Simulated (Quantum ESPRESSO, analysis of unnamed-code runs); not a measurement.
## BP (F-43m):H_P (0), modes by finite differences (Quantum ESPRESSO)

The cell holds 32 atoms: 16 B, 15 P and 1 H. Its edges and angles: a = 7.875 Å, b = 7.875 Å, c = 7.875 Å, α = 109.5°, β = 109.5°, γ = 109.5°. It derives from BP. Nearest the centre at fractional (0.500, 0.500, 0.750): H27 at 0.76 Å, B15 at 1.95 Å, B11 at 2.38 Å, B12 at 2.38 Å, B6 at 2.38 Å, P20 at 3.21 Å, P31 at 3.21 Å, P30 at 3.21 Å.

```
method               : Quantum ESPRESSO plane-wave DFT, PBE, GBRV 1.5 PBE potentials; relaxation of all atoms of a defect supercell at fixed charge in a uniform background (and 2 further levels or steps)
program              : Quantum ESPRESSO 7.5 and analysis of the unnamed code runs 0.2.0
settings of one run  : cutoff 612.256 eV, 70 bands, valence H: 1.0, B: 3.0, P: 5.0 e, potential kinds H: us, B: us, P: us
cost                 : 31 runs, 7.8 min in all on 4 MPI ranks of Arm Neoverse V1, shared host (the runs of this entry)
notes                : Limits: harmonic modes at zero temperature, one cell at the zone centre, and PBE’s own bond lengths, which move frequencies by a few per cent; hydrogen in a bridge or a short hydrogen bond is strongly anharmonic, and modes on the outer displaced atoms depend on the cut.
atoms displaced      : 5
highest modes        : 2603, 913 (2 modes), 674 (2 modes), 575 cm⁻¹
highest mode lies on : H27, share 0.92
```

The highest mode lies at 2603 cm⁻¹, with a share of 0.92 on H27. In the relaxed cell the nearest neighbours of H27 are B15 at 1.19 Å, P20 at 2.63 Å and P30 at 2.63 Å.

[Logs are printed without paths, hosts, clocks, repeated set-up lines and the standing remarks that a program may print on its own settings, such as how far it seeks lower states.]

[Hosts, paths, dates, database ids (printed as entryN), source tags and the programs' standing remarks are cut or masked in the printed files.]
